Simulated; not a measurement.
# The valence band of ZnCu2SnSe4 as photoemission sees it, part 2 of 4

What would valence photoemission of ZnCu2SnSe4 look like, and what sets its shape?

DFT, PBE, plane-wave PAW, default files, scalar-relativistic (the session's first sound run).

So far. Step 2 (The base run): The DOS rests on a finite mesh, so a small value at the Fermi level is uncertain. At the Fermi level the DOS is 0.01 states/eV a cell, a small value.

### Step 3. With spin–orbit coupling

This step: DFT, PBE, plane-wave PAW, default files, with spin-orbit coupling.

Spin–orbit coupling splits and shifts levels of heavy atoms, so the bands are solved again with spinors.

Contents of input.yaml:

```yaml
crystal:
  lattice:
    - [-2.885637, 2.885637, 5.739831]
    - [2.885637, -2.885637, 5.739831]
    - [2.885637, 2.885637, -5.739831]
  atoms:
    - { symbol: Sn, position: [0.5, 0.5, 0.0] }
    - { symbol: Se, position: [0.363466, 0.889713, 0.99322] }
    - { symbol: Se, position: [0.896493, 0.370246, 0.00678] }
    - { symbol: Se, position: [0.110287, 0.103507, 0.473753] }
    - { symbol: Se, position: [0.629754, 0.636534, 0.526247] }
    - { symbol: Zn, position: [0.75, 0.25, 0.5] }
    - { symbol: Cu, position: [0.0, 0.0, 0.0] }
    - { symbol: Cu, position: [0.25, 0.75, 0.5] }
kpoints:
  mp_grid: { grid: [8, 8, 8] }
  band_path:
    path:
      - [[0.0, 0.0, 0.0], [0.0, 0.0, 0.5], [0.25, 0.25, 0.25], [0.0, 0.5, 0.0], [0.0, 0.0, 0.0], [0.5, 0.5, -0.5], [0.313187, 0.686813, -0.313187]]
      - [[-0.313187, 0.313187, 0.313187], [0.0, 0.0, 0.0]]
      - [[0.0, 0.0, 0.5], [-0.126373, 0.126373, 0.5]]
      - [[0.5, 0.5, -0.126373], [0.5, 0.5, -0.5]]
    npoints: 10
scf:
  occupations: { method: fermi_dirac, width: 0.05 }
  n_extra_bands: 40
hamiltonian:
  xc: pbe
  pseudopotentials: { kind: paw_fr }
output:
  forces: true
  stress: true
  dos:
    projected: true
    de: 0.05
    e_range: [-36, 12]
    nscf_kmesh: { grid: [14, 14, 14] }
    method: { smearing: { sigma: 0.08, scheme: gaussian } }
  fatbands: true
magnetization:
  noncollinear: true
  spin_orbit: true
```

The run is started by

```
> dft run input.yaml --threads 4 --pin off --max-ram 12288MiB --backend cpu --events-out ev --progress --plain --runs-dir out
```

Numbers of over 12 decimals in the logs are rounded to 6 here.

The program printed:

```text
scf.n_extra_bands = 40 over 128 filled bands (N_el = 128.0): the run solves 168 bands
Engine: dft, x86_64-unknown-linux-gnu
Pseudopotentials: kind: paw_fr
Pseudopotential: Sn, paw_fr, valence charge 14, recommended cutoff 420 eV (normal), Sn.paw#standard-fr
Pseudopotential: Se, paw_fr, valence charge 16, recommended cutoff 420 eV (normal), Se.paw#standard-fr
Pseudopotential: Zn, paw_fr, valence charge 12, recommended cutoff 420 eV (normal), Zn.paw#standard-fr
Pseudopotential: Cu, paw_fr, valence charge 19, recommended cutoff 420 eV (normal), Cu.paw#standard-fr
Functional definition: PBE
  parameter kappa = 0.804
  parameter beta = 0.066725
  exchange = pbe_x(kappa = kappa, mu = beta*pi^2/3)
  correlation = pbe_c(beta = beta)
non-collinear run that drives no moment, with spin-orbit: no starting moment large enough to seed its density (crystal.atoms[].spin), no starting occupations that ask for one, no magnetisation constraint and no magnetic field, so the semilocal B_xc is pinned to zero
Crystal: 8 atoms, lattice volume = 191.180 Å³
Basis set: ecut = 420 eV, 3739 PW (Γ), exchange–correlation on 96×96×96 points (8 copies of the dense FFT grid, shifted against one another)
Bands: 168, of which v1, the nominal top of the filled ones, is band 128 counted from 1 (127 counted from 0)
Symmetry: 4 space group operations + 4 with time reversal
Magnetic group: BNS 82.40 (UNI 700), of the structure as read, at distance tolerance 5.8e-5 Å
k-points: 78 of 512 (time reversal used)
Projection manifold: j_resolved (fully-relativistic pseudo-atomic orbitals)
Non-local potential: Sn, projectors of the file, l = 0: 2, l = 1: 4, l = 2: 4, l = 3: 4
Non-local potential: Se, projectors of the file, l = 0: 2, l = 1: 4, l = 2: 6, l = 3: 2
Non-local potential: Zn, projectors of the file, l = 0: 2, l = 1: 4, l = 2: 6, l = 3: 2
Non-local potential: Cu, projectors of the file, l = 0: 3, l = 1: 4, l = 2: 6, l = 3: 2
PAW form: soft (Blöchl's): semilocal exchange-correlation on the pseudo side does not see the compensation charge
PAW one-centre angular grid: Sn, 590 points (default); XC on 64 Gauss nodes
PAW one-centre angular grid: Se, 590 points (default); XC on 96 Gauss nodes
PAW one-centre angular grid: Zn, 590 points (default); XC on 64 Gauss nodes
PAW one-centre angular grid: Cu, 590 points (default); XC on 64 Gauss nodes
Initial density: superposition of atomic densities (chi_scale 0.1, normalization cell, long waves kept (reshape's long-wave potential 0.01 eV rms))
Initial wavefunctions: pseudopotential atomic-orbital guess
Functional: x = pbe(κ = 0.804, μ = 0.219515), c = pbe(β = 0.066725)
SCF iter   1: F=—  HF=-44477.854801 eV  |F-HF|=—  |Δ(HF+E_count)|=         —  Δρ=5.04e-2  dr2=4.62e0  dr2_m=0.00e0 (ungated)  ethr=3.10e-3  |M|=0.00e0 ∫|m|=0.00e0 μB  |m|>n=0.0e0 m-floor=0.0e0 τ_xc=0.0e0  β_m=0.30  ⟨swp⟩=6.6  Hψ=61607  notcnv=0  defer=1798
[...]
SCF iter   3: F=—  HF=-44476.743329 eV  |F-HF|=—  |Δ(HF+E_count)|=   2.08e-1  Δρ=1.68e-2  dr2=5.37e-1  dr2_m=0.00e0 (ungated)  ethr=8.76e-4  |M|=0.00e0 ∫|m|=0.00e0 μB  |m|>n=0.0e0 m-floor=0.0e0 τ_xc=0.0e0  β_m=0.54  ⟨swp⟩=2.1  Hψ=17729  notcnv=0  defer=2436
SCF iter   4: F=—  HF=-44476.672717 eV  |F-HF|=—  |Δ(HF+E_count)|=   7.06e-2  Δρ=1.39e-2  dr2=2.54e-1  dr2_m=0.00e0 (ungated)  ethr=4.20e-4  |M|=0.00e0 ∫|m|=0.00e0 μB  |m|>n=0.0e0 m-floor=0.0e0 τ_xc=0.0e0  β_m=0.53  ⟨swp⟩=2.7  Hψ=16224  notcnv=0  defer=2436
SCF iter   5: F=—  HF=-44476.646399 eV  |F-HF|=—  |Δ(HF+E_count)|=   2.63e-2  Δρ=3.87e-3  dr2=2.06e-2  dr2_m=0.00e0 (ungated)  ethr=1.99e-4  |M|=0.00e0 ∫|m|=0.00e0 μB  |m|>n=0.0e0 m-floor=0.0e0 τ_xc=0.0e0  β_m=0.60  ⟨swp⟩=2.0  Hψ=19890  notcnv=0  defer=2428
SCF iter   6: F=—  HF=-44476.646622 eV  |F-HF|=—  |Δ(HF+E_count)|=   2.23e-4  Δρ=2.55e-3  dr2=1.01e-2  dr2_m=0.00e0 (ungated)  ethr=1.61e-5  |M|=0.00e0 ∫|m|=0.00e0 μB  |m|>n=0.0e0 m-floor=0.0e0 τ_xc=0.0e0  β_m=0.56  ⟨swp⟩=2.0  Hψ=15562  notcnv=0  defer=2428
SCF iter   7: F=—  HF=-44476.646418 eV  |F-HF|=—  |Δ(HF+E_count)|=   2.05e-4  Δρ=1.75e-3  dr2=4.68e-3  dr2_m=0.00e0 (ungated)  ethr=7.88e-6  |M|=0.00e0 ∫|m|=0.00e0 μB  |m|>n=0.0e0 m-floor=0.0e0 τ_xc=0.0e0  β_m=0.52  ⟨swp⟩=2.0  Hψ=13274  notcnv=0  defer=2428
SCF iter   8: F=—  HF=-44476.646293 eV  |F-HF|=—  |Δ(HF+E_count)|=   1.25e-4  Δρ=4.69e-4  dr2=4.28e-4  dr2_m=0.00e0 (ungated)  ethr=3.66e-6  |M|=0.00e0 ∫|m|=0.00e0 μB  |m|>n=0.0e0 m-floor=0.0e0 τ_xc=0.0e0  β_m=0.60  ⟨swp⟩=2.0  Hψ=13289  notcnv=0  defer=2428
SCF iter   9: F=—  HF=-44476.646652 eV  |F-HF|=—  |Δ(HF+E_count)|=   3.59e-4  Δρ=1.26e-4  dr2=4.26e-5  dr2_m=0.00e0 (ungated)  ethr=3.34e-7  |M|=0.00e0 ∫|m|=0.00e0 μB  |m|>n=0.0e0 m-floor=0.0e0 τ_xc=0.0e0  β_m=0.79  ⟨swp⟩=2.0  Hψ=15654  notcnv=0  defer=2428
SCF iter  10: F=—  HF=-44476.646710 eV  |F-HF|=—  |Δ(HF+E_count)|=   5.82e-5  Δρ=5.03e-5  dr2=5.28e-6  dr2_m=0.00e0 (ungated)  ethr=3.33e-8  |M|=0.00e0 ∫|m|=0.00e0 μB  |m|>n=0.0e0 m-floor=0.0e0 τ_xc=0.0e0  β_m=0.76  ⟨swp⟩=2.0  Hψ=15836  notcnv=0  defer=2428
SCF iter  11: F=—  HF=-44476.646718 eV  |F-HF|=—  |Δ(HF+E_count)|=   7.26e-6  Δρ=1.05e-4  dr2=1.39e-5  dr2_m=0.00e0 (ungated)  ethr=4.12e-9  |M|=0.00e0 ∫|m|=0.00e0 μB  |m|>n=0.0e0 m-floor=0.0e0 τ_xc=0.0e0  β_m=0.60  ⟨swp⟩=2.0  Hψ=20684  notcnv=0  defer=2428
SCF iter  12: F=—  HF=-44476.646716 eV  |F-HF|=—  |Δ(HF+E_count)|=   2.06e-6  Δρ=1.07e-5  dr2=1.98e-7  dr2_m=0.00e0 (ungated)  ethr=4.12e-9  |M|=0.00e0 ∫|m|=0.00e0 μB  |m|>n=0.0e0 m-floor=0.0e0 τ_xc=0.0e0  β_m=0.76  ⟨swp⟩=2.0  Hψ=20664  notcnv=0  defer=2428
SCF iter  13: F=-44476.646716 eV  HF=-44476.646716 eV  |F-HF|=2.86e-9  |Δ(HF+E_count)|=   2.05e-7  Δρ=5.47e-6  dr2=4.00e-8  dr2_m=0.00e0 (ungated)  ethr=7.81e-11  |M|=0.00e0 ∫|m|=0.00e0 μB  |m|>n=0.0e0 m-floor=0.0e0 τ_xc=0.0e0  ⟨swp⟩=12.6  Hψ=73657  notcnv=0
SCF 1 converged in 13 iterations: F = -44476.646716 eV  dr2 = 4.00e-8
[...]
NSCF: frozen V_eff on 94 k-points
NSCF: frozen V_eff on 376 k-points
WARN: projection on atomic orbitals: k-points taken up at once cut from 4 to 1, because with 4 the step behind the band solve would hold 9.15 GiB, which leaves less of the 9.60 GiB that the run is held to free than the plan keeps spare. No result changes, only that step's time; the quickstart says how the count is chosen, under Runs that do not fit in memory. More memory leaves room for more at once. The budget is te [...]
```

Wall time 18 min (4 threads of Intel Xeon Platinum 8375C at 2.90GHz (Ice Lake), shared host); peak memory 9.8 GiB.

The run was cut off at the time limit after its SCF cycle had converged; no result of it is taken.

### Step 4. With a Hubbard U

This step: DFT, PBE+U, plane-wave PAW, default files, scalar-relativistic.

Semilocal functionals spread d and f electrons too much; a Hubbard U localises them.

Edit input.yaml of step 3 so:

```diff
@@ -25,6 +25,7 @@
   occupations: { method: fermi_dirac, width: 0.05 }
-  n_extra_bands: 40
+  n_extra_bands: 20
 hamiltonian:
   xc: pbe
-  pseudopotentials: { kind: paw_fr }
+  pseudopotentials: { kind: paw }
+  hubbard: [{ species: Cu, l: d, u_eff: 6 }]
 output:
@@ -37,6 +38,2 @@
     nscf_kmesh: { grid: [14, 14, 14] }
-    method: { smearing: { sigma: 0.08, scheme: gaussian } }
   fatbands: true
-magnetization:
-  noncollinear: true
-  spin_orbit: true
```

The program printed:

```text
Sn: projections on atomic orbitals take those of the free atom [Kr] 4d10 5s2 5p2, of charge +0.00 (hamiltonian.pseudopotentials.projection_atoms); the dataset's partial waves leave at most 5.0e-6 of an orbital's norm unspanned inside its sphere
Se: projections on atomic orbitals take those of the free atom [Ar] 3d10 4s2 4p4, of charge +0.00 (hamiltonian.pseudopotentials.projection_atoms); the dataset's partial waves leave at most 2.3e-6 of an orbital's norm unspanned inside its sphere
Zn: projections on atomic orbitals take those of the free atom [Ar] 3d10 4s2, of charge +0.00 (hamiltonian.pseudopotentials.projection_atoms); the dataset's partial waves leave at most 6.8e-7 of an orbital's norm unspanned inside its sphere
Cu: projections on atomic orbitals take those of the free atom [Ne] 3s2 3p6 3d10 4s1, of charge +0.00 (hamiltonian.pseudopotentials.projection_atoms); the dataset's partial waves leave at most 2.0e-6 of an orbital's norm unspanned inside its sphere
[...]
Crystal: 8 atoms, lattice volume = 191.180 Å³
Basis set: ecut = 420 eV, 3739 PW (Γ), exchange–correlation on 96×96×96 points (8 copies of the dense FFT grid, shifted against one another)
Bands: 84, of which v1, the nominal top of the filled ones, is band 64 counted from 1 (63 counted from 0)
Symmetry: 4 space group operations
[...]
k-points: 78 of 512 (time reversal used)
[...]
SCF iter   1: F=—  HF=-44473.888595 eV  |F-HF|=—  |Δ(HF+E_count)|=         —  Δρ=5.52e-2  dr2=5.61e0  ethr=3.10e-3  ⟨swp⟩=5.8  Hψ=23934  notcnv=0  defer=290
[...]
SCF iter  12: F=-44472.210392 eV  HF=-44472.210392 eV  |F-HF|=2.65e-8  |Δ(HF+E_count)|=   1.87e-7  Δρ=6.39e-6  dr2=5.83e-8  ethr=7.81e-11  ⟨swp⟩=10.6  Hψ=39083  notcnv=0
SCF 1 converged in 12 iterations: F = -44472.210392 eV  dr2 = 5.83e-8
[...]
NSCF: frozen V_eff on 94 k-points
[...]
SCF converged after 12 iterations
Free energy (F): -44472.210392 eV
[...]
Internal energy: -44472.209876 eV  (E = F + TS)
E sigma→0 (E₀):  -44472.210134 eV
Entropy (-TS):   -0.000515 eV (-0.064 meV/atom)
Fermi energy:    7.786004 eV
[...]
--- Forces (eV/Å), atoms counted from 1 ---
  atom   1  Sn     0.00000000    -0.00000000     0.00000000
  atom   2  Se    -0.08928909     0.23706813    -0.03643143
  atom   3  Se     0.08928909    -0.23706813    -0.03643143
  atom   4  Se     0.23706813     0.08928909     0.03643143
  atom   5  Se    -0.23706813    -0.08928909     0.03643143
  atom   6  Zn    -0.00000000     0.00000000     0.00000000
  atom   7  Cu    -0.00000000    -0.00000000     0.00000000
  atom   8  Cu     0.00000000    -0.00000000     0.00000000
  max |Σ_I F_I| component: 5.90e-17 eV/Å
--- Stress (GPa, compression-positive) ---
        0.376284       0.000000      -0.000000
       -0.000000       0.376284      -0.000000
       -0.000000      -0.000000       0.586384
  P = ⅓ Tr σ = 0.4463 GPa (4.463 kbar)
--- Band table (eV; the first three rows and the last of 78) ---
  k-point 0: bands = [... 60 lower, 5.4622, 7.6028, 7.6028, 7.6440, 7.8172, 9.8912, 10.4013, 11.4998, ... 16 higher]
  k-point 1: bands = [... 60 lower, 5.8303, 6.6234, 7.4100, 7.5615, 8.5703, 10.2267, 10.7225, 11.3658, ... 16 higher]
  k-point 2: bands = [... 60 lower, 5.9157, 6.2947, 6.8593, 7.4361, 8.9189, 10.7059, 10.9124, 11.2679, ... 16 higher]
  k-point 77: bands = [... 60 lower, 6.3244, 6.3244, 6.5626, 6.5626, 8.8529, 9.9544, 9.9544, 10.1806, ... 16 higher]
Occupation matrices written to <dir>
```

Elapsed: 2.6 min, on 4 threads; peak memory 4.9 GiB.

This step gave:

- free energy: -44472.2104 eV
- energy at zero smearing: -44472.2101 eV
- smearing term TS: 5.15e-4 eV
- Fermi energy: 7.786 eV
- pressure: 0.4463 GPa
- gap on the k-mesh: 0.1732 eV
- zero of energy: valence-band maximum
- share of occupied states in no projected shell: 0.0076 of the occupied states in the window
- gap on the path: 0.1732 eV
- least direct gap on the path: 0.1732 eV
- valence top on path: 0 eV

The electronic bands at the labelled points (eV, zero at the valence-band maximum; v1 is the highest filled band, c1 the lowest empty one):

```tsv
point	v4	v3	v2	v1	c1	c2	c3	c4
Γ	-2.18	-0.04	-0.04	0.00	0.17	2.25	2.76	3.86
halfway	-1.73	-1.35	-0.79	-0.21	1.27	3.06	3.27	3.62
X	-1.05	-0.85	-0.67	-0.46	0.57	2.29	3.08	4.14
halfway	-1.02	-0.86	-0.72	-0.61	0.74	2.51	3.03	3.88
P	-0.93	-0.88	-0.81	-0.74	0.88	2.80	2.98	3.56
halfway	-1.36	-1.21	-0.91	-0.84	1.26	2.92	3.38	3.78
N	-1.54	-1.42	-1.25	-0.68	1.68	3.24	3.34	4.27
halfway	-1.76	-1.40	-0.58	-0.26	1.31	3.01	3.10	3.50
Γ	-2.18	-0.04	-0.04	0.00	0.17	2.25	2.76	3.86
halfway	-1.86	-1.23	-0.46	-0.46	1.15	2.39	3.00	3.04
M	-1.32	-1.32	-1.08	-1.08	1.21	2.31	2.31	2.54
halfway	-1.58	-1.31	-1.07	-0.93	1.33	2.43	2.68	3.04
S	-1.78	-1.47	-0.84	-0.71	1.52	2.72	3.17	3.95
jump to S0	-1.78	-1.47	-0.84	-0.71	1.52	2.72	3.17	3.95
halfway	-1.66	-1.37	-0.65	-0.54	1.53	3.24	3.37	3.45
Γ	-2.18	-0.04	-0.04	0.00	0.17	2.25	2.76	3.86
jump to X	-1.05	-0.85	-0.67	-0.46	0.57	2.29	3.08	4.14
halfway	-1.05	-0.87	-0.73	-0.53	0.65	2.35	3.21	4.11
R	-1.07	-0.97	-0.83	-0.69	0.85	2.52	3.50	3.94
jump to G	-1.07	-0.97	-0.83	-0.69	0.85	2.52	3.50	3.94
halfway	-1.28	-1.21	-1.07	-1.04	1.32	2.69	2.88	3.30
M	-1.32	-1.32	-1.08	-1.08	1.21	2.31	2.31	2.54
```

Of the projections kept (Sn s, Sn p, Se s, Se p, Zn s, Zn d, Cu s, Cu d, not projected), the largest for each band there; the rest of the weight can lie on other orbitals:

```tsv
point	v4	v3	v2	v1	c1	c2	c3	c4
Γ	Se p 0.77	Se p 0.80	Se p 0.80	Se p 0.80	Se p 0.31	Sn p 0.55	Se p 0.32	Sn p 0.58
X	Se p 0.74	Se p 0.79	Se p 0.77	Se p 0.79	Se p 0.54	Zn s 0.33	Sn p 0.54	Sn p 0.45
P	Se p 0.75	Se p 0.80	Se p 0.72	Se p 0.78	Se p 0.63	Zn s 0.41	Sn p 0.54	Sn p 0.39
N	Se p 0.69	Se p 0.72	Se p 0.77	Se p 0.72	Se p 0.64	Sn p 0.53	Sn p 0.46	Sn p 0.33
Γ	Se p 0.77	Se p 0.80	Se p 0.80	Se p 0.80	Se p 0.31	Sn p 0.55	Se p 0.32	Sn p 0.58
M	Se p 0.74	Se p 0.74	Se p 0.76	Se p 0.76	Se p 0.62	Sn p 0.51	Sn p 0.51	Sn p 0.65
```

The DOS has structure finer than the step of the table below, so its rows give means over 1 eV, whole bins alone (the curve runs from -23.3 to 9.51 eV). Peaks (eV: height): total -21.8: 100, -12.6: 20.9, -6.6: 59.7, -4.2: 23.4; Cu 3d -4.2: 16.8, -4.0: 13.4, -3.8: 16.4; Se 4p -4.5: 5.60, -4.3: 5.96, -1.5: 4.88, -0.7: 5.12; Zn 3d -6.6: 56.1; Se 4s -13.2: 5.01, -12.6: 18.6.

* holds the states left over by the projection beside any projected weight of its own, shared among the starred shells. The DOS by E, zero at the valence-band maximum; means over each step; 7 of 12 lines; values in states/eV/cell:

```tsv
E (eV)	total	Cu 3d	Se 4p	Zn 3d	Se 4s	Sn 5p	Sn 5s
-22	10.00	1.2e-4	0.0201	0	0.0159	2.6e-4	0
-21	0	0	0	0	0	0	0
-20	0	0	0	0	0	0	0
-19	0	0	0	0	0	0	0
-18	0	0	0	0	0	0	0
-17	0	0	0	0	0	0	0
-16	0	0	0	0	0	0	0
-15	0	0	0	0	0	0	0
-14	0.158	3.6e-4	0.00129	1.2e-4	0.108	0.00129	0.0140
-13	7.75	0.131	0.0435	0.0506	6.46	0.375	0.221
-12	0.0952	0.00213	1.3e-4	8.8e-4	0.0846	0.00551	1.1e-4
-11	0	0	0	0	0	0	0
-10	0	0	0	0	0	0	0
-9	0	0	0	0	0	0	0
-8	0.0167	5.6e-4	0.00521	0.00291	9.8e-4	4.3e-6	0.00670
-7	9.30	0.0819	0.938	7.11	0.169	0.0213	0.926
-6	2.68	0.0196	0.106	2.43	0.0276	0.00361	0.0817
-5	4.89	1.39	2.42	0.0389	0.0367	0.300	0.00631
-4	17.1	12.4	3.73	0.128	0.0649	0.350	0.0380
-3	7.23	3.24	2.89	0.0818	0.148	0.468	0.0364
-2	6.03	1.37	3.85	0.0716	0.150	0.279	0.0306
-1	5.75	1.03	4.21	0.0521	0.0668	0.122	0.0236
0	0.979	0.160	0.759	0.0108	0.00607	0.0112	0.00212
1	1.71	0.0475	1.02	0.00432	0.0508	0.0246	0.446
2	0.451	0.00790	0.208	8.6e-4	0.0148	0.0746	0.0815
3	4.55	0.0363	0.905	0.00325	0.298	1.86	0.0240
4	3.49	0.0217	0.839	0.00212	0.120	1.14	0.0144
5	4.20	0.0128	0.638	0.00188	0.0620	0.238	0.00821
6	5.70	0.0159	0.462	0.00197	0.0296	0.200	0.00700
7	4.87	0.0104	0.196	0.00109	0.0167	0.0738	0.00530
8	5.00	0.00912	0.187	0.00107	0.0140	0.106	0.00549
9	4.28	0.00656	0.123	6.6e-4	0.00980	0.0626	0.00468
```

[end of part 2 of 4]

[Logs are printed without paths, hosts, clocks, repeated set-up lines and the standing remarks that a program may print on its own settings, such as how far it seeks lower states.]

[Hosts, paths, dates, database ids (printed as entryN), source tags and the programs' standing remarks are cut or masked in the printed files.]

[Maps of the electrostatic potential energy from the program leave out the sawtooth potential of an applied field or a dipole correction, so their vacuum need not be flat; work functions include it.]

[Peak lists hold at most the 14 tallest peaks of each spectrum; further lines can be left out.]
